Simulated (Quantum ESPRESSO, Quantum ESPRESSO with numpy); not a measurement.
# InP: band edges against volume, part 3 of 3

How do the gap and the masses of InP follow its volume? The cell was relaxed beforehand at this level; its volume lies 0.1 % under that of the starting entry.

Quantum ESPRESSO 7.5; DFT PBEsol, scalar-relativistic, plane waves, GBRV ultrasoft pseudopotentials.

So far, gap (eV): step 4 (band edges, V/V0 = 1) 0.596; step 10 (cell volume -4.0 %) 0.810; step 12 (cell volume +4.0 %) 0.388; step 14 (cell volume -6.0 %) 0.920; step 16 (cell volume +6.0 %) 0.287.

The database entry behind the starting cell differs from later determinations by our own check (0.1 to 0.3 % short, probably kX units), so it need not match the best structure at ambient conditions.

## 18. Band edges, V/V0 = 0.91

The input, bands.in:

```
&control
  verbosity = 'high'
   calculation = 'bands'
   prefix = 'x'
   outdir = './tmp'
   pseudo_dir = './pseudo'
/
&system
  nbnd = 17
   ibrav = 0
   nat = 2
   ntyp = 2
   ecutwfc = 40.0
   ecutrho = 240.0
   occupations = 'smearing'
   smearing = 'gaussian'
   degauss = 0.001
/
&electrons
  diago_full_acc = .true.
  diago_thr_init = 1.0d-9
   conv_thr = 1.0d-10
   mixing_beta = 0.7
   electron_maxstep = 100
/
ATOMIC_SPECIES
 In    114.8180  In.upf
 P      30.9738  P.upf
CELL_PARAMETERS angstrom
     0.000000000    2.838886117    2.838886117
     2.838886117    0.000000000    2.838886117
     2.838886117    2.838886117    0.000000000
ATOMIC_POSITIONS crystal
 In     0.000000000   0.000000000   0.000000000
 P      0.750000000   0.750000000   0.750000000
K_POINTS crystal
 106
   0.000000000  0.000000000  0.000000000 1
   0.000000000  0.003614582  0.003614582 1
   0.003614582  0.000000000  0.003614582 1
   0.003614582  0.003614582  0.000000000 1
   0.002555895  0.002555895  0.005111791 1
  -0.002555895  0.002555895  0.000000000 1
   0.002555895  0.005111791  0.002555895 1
  -0.002555895  0.000000000  0.002555895 1
      [... 98 more points cut here ...]
```

On the command line:

```sh
> OMP_NUM_THREADS=1 mpirun -n 4 pw.x -nk 4 -in bands.in > bands.out
```

Output:

```text
[banner, memory and clock lines left out]
Program PWSCF v.7.5

     Atomic positions and unit cell read from directory:
     ./tmp/x.save/

     Message from routine setup:
     using ibrav=0 with symmetry is DISCOURAGED, use correct ibrav instead

     G-vector sticks info

     bravais-lattice index     =            0
     lattice parameter (alat)  =       7.5869  a.u.
     unit-cell volume          =     308.7952 (a.u.)^3
     number of atoms/cell      =            2
     number of atomic types    =            2
     number of electrons       =        18.00
[...]
k = 0.0051-0.0000 0.0000 (  1363 PWs)   bands (ev):

    -6.2368  -6.2367  -6.2367  -6.0274  -6.0274  -4.0952   8.1703   8.1727
[...]
19.3934

          k =-0.0000 0.0051 0.0000 (  1363 PWs)   bands (ev):

[...]
19.3934

          k = 0.0000-0.0000 0.0051 (  1363 PWs)   bands (ev):

[...]
19.3934

     [... levels at further points cut ...]
          k = 0.0111-0.0111-0.0111 (  1363 PWs)   bands (ev):

    -6.2373  -6.2366  -6.2366  -6.0274  -6.0274  -4.0921   8.1224   8.1693
     8.1693   9.2994  12.1426  12.1474  12.1474  16.9774  17.6885  17.6885
    19.3752

     XML data file, pseudopotentials, collected wavefunctions
```

The job ended after 7.2 s (4 MPI ranks of Arm Neoverse V2, shared host; peak memory 0.17 GiB; 29 s of CPU time).

Principal masses from central differences at 0.008 and 0.03 1/Å; none where several bands meet, where no mass tensor could be fitted or where the gap at the point is too small for a parabola; 0.04 and 0.08 1/Å away from Γ, extrapolated to zero step, since the plane-wave count jumps with k. Band extrema:

```
      band  point  k1  k2  k3  valleys in the zone  degeneracy  E - E_VBM (eV)  direct gap there (eV)  m1 (m_e)  m2 (m_e)  m3 (m_e)  DOS mass of one valley (m_e)  conductivity mass (m_e)  non-parabolicity (1/eV)
conduction      Γ   0   0   0                    1           1           1.086                  1.086    0.0813    0.0813    0.0813                        0.0813                   0.0813                      1.1
   valence      Γ   0   0   0                    1           3               0                  1.086         -         -         -                             -                        -                        -
```

The gap is 1.086 eV, +490 meV against the first member of the series.

## 19. Cell, V/V0 = 0.88

The cell differs from the one that the last finished run ended in (a 4.015 → 3.970 Å, b 4.015 → 3.970 Å, c 4.015 → 3.970 Å).

The input, scf.in:

```
&control
   calculation = 'scf'
   prefix = 'x'
   outdir = './tmp'
   pseudo_dir = './pseudo'
   tprnfor = .true.
   tstress = .true.
/
&system
   ibrav = 0
   nat = 2
   ntyp = 2
   ecutwfc = 40.0
   ecutrho = 240.0
   occupations = 'smearing'
   smearing = 'gaussian'
   degauss = 0.001
/
&electrons
   conv_thr = 1.0d-10
   mixing_beta = 0.7
   electron_maxstep = 100
/
ATOMIC_SPECIES
 In    114.8180  In.upf
 P      30.9738  P.upf
CELL_PARAMETERS angstrom
     0.000000000    2.807340326    2.807340326
     2.807340326    0.000000000    2.807340326
     2.807340326    2.807340326    0.000000000
ATOMIC_POSITIONS crystal
 In     0.000000000   0.000000000   0.000000000
 P      0.750000000   0.750000000   0.750000000
K_POINTS automatic
 8 8 8 0 0 0
```

On the command line:

```sh
> OMP_NUM_THREADS=1 mpirun -n 4 pw.x -nk 4 -in scf.in > scf.out
```

Output:

```text
[banner, memory and clock lines left out]
Program PWSCF v.7.5

     Message from routine setup:
     using ibrav=0 with symmetry is DISCOURAGED, use correct ibrav instead

     G-vector sticks info

     bravais-lattice index     =            0
     lattice parameter (alat)  =       7.5026  a.u.
     unit-cell volume          =     298.6151 (a.u.)^3
     number of atoms/cell      =            2
     number of atomic types    =            2
[...]
Total force =     0.000000     Total SCF correction =     0.000000

     Computing stress (Cartesian axis) and pressure

          total   stress  (Ry/bohr**3)                   (kbar)     P=      117.80
   0.00080077  -0.00000000   0.00000000          117.80       -0.00        0.00
  -0.00000000   0.00080077  -0.00000000           -0.00      117.80       -0.00
  -0.00000000  -0.00000000   0.00080077           -0.00       -0.00      117.80

     XML data file, charge density, pseudopotentials, collected wavefunctions
[key lines of the parts left out:]
!    total energy              =    -148.67714378 Ry
the Fermi energy is     9.5967 ev
convergence has been achieved in  10 iterations
```

The job ended after 3.5 s (4 MPI ranks; peak memory 0.17 GiB; 14 s of CPU time).

The pressure is 11.78 GPa.

The run ends at a pressure of 11.78 GPa.

## 20. Band edges, V/V0 = 0.88

The input, bands.in:

```
&control
  verbosity = 'high'
   calculation = 'bands'
   prefix = 'x'
   outdir = './tmp'
   pseudo_dir = './pseudo'
/
&system
  nbnd = 17
   ibrav = 0
   nat = 2
   ntyp = 2
   ecutwfc = 40.0
   ecutrho = 240.0
   occupations = 'smearing'
   smearing = 'gaussian'
   degauss = 0.001
/
&electrons
  diago_full_acc = .true.
  diago_thr_init = 1.0d-9
   conv_thr = 1.0d-10
   mixing_beta = 0.7
   electron_maxstep = 100
/
ATOMIC_SPECIES
 In    114.8180  In.upf
 P      30.9738  P.upf
CELL_PARAMETERS angstrom
     0.000000000    2.807340326    2.807340326
     2.807340326    0.000000000    2.807340326
     2.807340326    2.807340326    0.000000000
ATOMIC_POSITIONS crystal
 In     0.000000000   0.000000000   0.000000000
 P      0.750000000   0.750000000   0.750000000
K_POINTS crystal
 159
   0.000000000  0.000000000  0.000000000 1
   0.000000000  0.003574417  0.003574417 1
   0.003574417  0.000000000  0.003574417 1
   0.003574417  0.003574417  0.000000000 1
   0.002527494  0.002527494  0.005054989 1
  -0.002527494  0.002527494  0.000000000 1
   0.002527494  0.005054989  0.002527494 1
  -0.002527494  0.000000000  0.002527494 1
      [... 151 more points cut here ...]
```

On the command line:

```sh
> OMP_NUM_THREADS=1 mpirun -n 4 pw.x -nk 4 -in bands.in > bands.out
```

Output:

```text
[banner, memory and clock lines left out]
Program PWSCF v.7.5

     Atomic positions and unit cell read from directory:
     ./tmp/x.save/

     Message from routine setup:
     using ibrav=0 with symmetry is DISCOURAGED, use correct ibrav instead

     G-vector sticks info

     bravais-lattice index     =            0
     lattice parameter (alat)  =       7.5026  a.u.
     unit-cell volume          =     298.6151 (a.u.)^3
     number of atoms/cell      =            2
     number of atomic types    =            2
     number of electrons       =        18.00
[...]
k = 0.0051 0.0000-0.0000 (  1243 PWs)   bands (ev):

    -5.8581  -5.8580  -5.8580  -5.6270  -5.6269  -3.8817   8.6570   8.6590
[...]
19.9413

          k = 0.0000 0.0051-0.0000 (  1243 PWs)   bands (ev):

[...]
19.9413

          k =-0.0000 0.0000 0.0051 (  1243 PWs)   bands (ev):

[...]
19.9413

     [... levels at further points cut ...]
          k =-0.6779-0.0292-0.0292 (  1279 PWs)   bands (ev):

    -6.1403  -5.7176  -5.6960  -5.6960  -5.5730  -0.8603   2.2557   5.7480
     5.8330  10.1132  10.8294  18.2741  18.6006  19.0315  19.5187  20.8291
    20.9021

     XML data file, pseudopotentials, collected wavefunctions
```

Elapsed: 11 s, on 4 MPI ranks; peak memory 0.17 GiB; 44 s of CPU time.

Principal masses from central differences at 0.008 and 0.03 1/Å; none where several bands meet, where no mass tensor could be fitted or where the gap at the point is too small for a parabola; 0.04 and 0.08 1/Å away from Γ, extrapolated to zero step, since the plane-wave count jumps with k. Band extrema:

```
      band  point  k1   k2   k3  valleys in the zone  degeneracy  E - E_VBM (eV)  direct gap there (eV)  m1 (m_e)  m2 (m_e)  m3 (m_e)  DOS mass of one valley (m_e)  conductivity mass (m_e)  non-parabolicity (1/eV)
conduction      Γ   0    0    0                    1           1           1.253                  1.253    0.0923    0.0923    0.0923                        0.0923                   0.0923                     0.97
   valence      Γ   0    0    0                    1           3               0                  1.253         -         -         -                             -                        -                        -
conduction      X   0  0.5  0.5                    3           1           1.387                  4.235     0.243     0.243      2.02                         0.493                    0.344                        -
```

The gap is 1.253 eV, +657 meV against the first member of the series.

## 21. The series

This step: DFT PBEsol, scalar-relativistic, plane waves, GBRV ultrasoft pseudopotentials (Quantum ESPRESSO with numpy post-processing).

Volume imposed; symmetry fixes shape and sites; hole masses are thermal values and scatter by a few per cent. Series, by row:

```csv
V/V0,strain of the first free axis,strain of the second free axis,pressure (GPa),volume (Å³/atom),gap (eV),VBM,CBM,electron conductivity mass (m_e),hole conductivity mass (m_e)
0.88,-,-,11.78,22.12,1.253,Γ,Γ,0.0923,0.457
0.91,-,-,8.06,22.88,1.086,Γ,Γ,0.0813,0.474
0.94,-,-,4.91,23.63,0.9197,Γ,Γ,0.0702,0.493
0.96,-,-,3.09,24.14,0.8104,Γ,Γ,0.0627,0.505
0.98,-,-,1.46,24.64,0.7024,Γ,Γ,0.0551,0.515
1,-,-,0,25.14,0.596,Γ,Γ,0.0475,0.526
1.02,-,-,-1.3,25.64,0.4913,Γ,Γ,0.0399,0.537
1.04,-,-,-2.47,26.15,0.3884,Γ,Γ,0.0322,0.548
1.06,-,-,-3.51,26.65,0.2873,Γ,Γ,0.0246,0.557
```

## 22. Outcome

* V/V0 = 0.88: gap 1.253 eV, electron conductivity mass 0.0923 mₑ, pressure 11.8 GPa
* V/V0 = 0.91: gap 1.086 eV, electron conductivity mass 0.0813 mₑ, pressure 8.1 GPa
* V/V0 = 0.94: gap 0.920 eV, electron conductivity mass 0.0702 mₑ, pressure 4.9 GPa
* V/V0 = 0.96: gap 0.810 eV, electron conductivity mass 0.0627 mₑ, pressure 3.1 GPa
* V/V0 = 0.98: gap 0.702 eV, electron conductivity mass 0.0551 mₑ, pressure 1.5 GPa
* V/V0 = 1: gap 0.596 eV, electron conductivity mass 0.0475 mₑ, pressure 0.0 GPa
* V/V0 = 1.02: gap 0.491 eV, electron conductivity mass 0.0399 mₑ, pressure -1.3 GPa
* V/V0 = 1.04: gap 0.388 eV, electron conductivity mass 0.0322 mₑ, pressure -2.5 GPa
* V/V0 = 1.06: gap 0.287 eV, electron conductivity mass 0.0246 mₑ, pressure -3.5 GPa

A parabola through the 5 volumes nearest rest with the conduction minimum at Γ gives dE_g/dlnV = -5.27 eV at V/V0 = 1, and the pressures give a bulk modulus of 69 GPa there, so the gap moves by 76 meV/GPa. The structure type is kept, and no dislocations or phase changes relieve the strain. Masses in the series are curvatures where the edge is a single band and thermal averages where it is degenerate or crowded, so they are not all alike in kind. Semilocal functionals usually give gaps that are too small, and light masses that are too light along with them. Spin–orbit coupling is left out, which can shift and split bands of the heavier elements.

[Launcher and loader lines and one remark on files are left out of these logs.]

[Logs are printed without paths, hosts, clocks, repeated set-up lines and the standing remarks that a program may print on its own settings, such as how far it seeks lower states.]

[Hosts, paths, dates, database ids (printed as entryN), source tags and the programs' standing remarks are cut or masked in the printed files.]
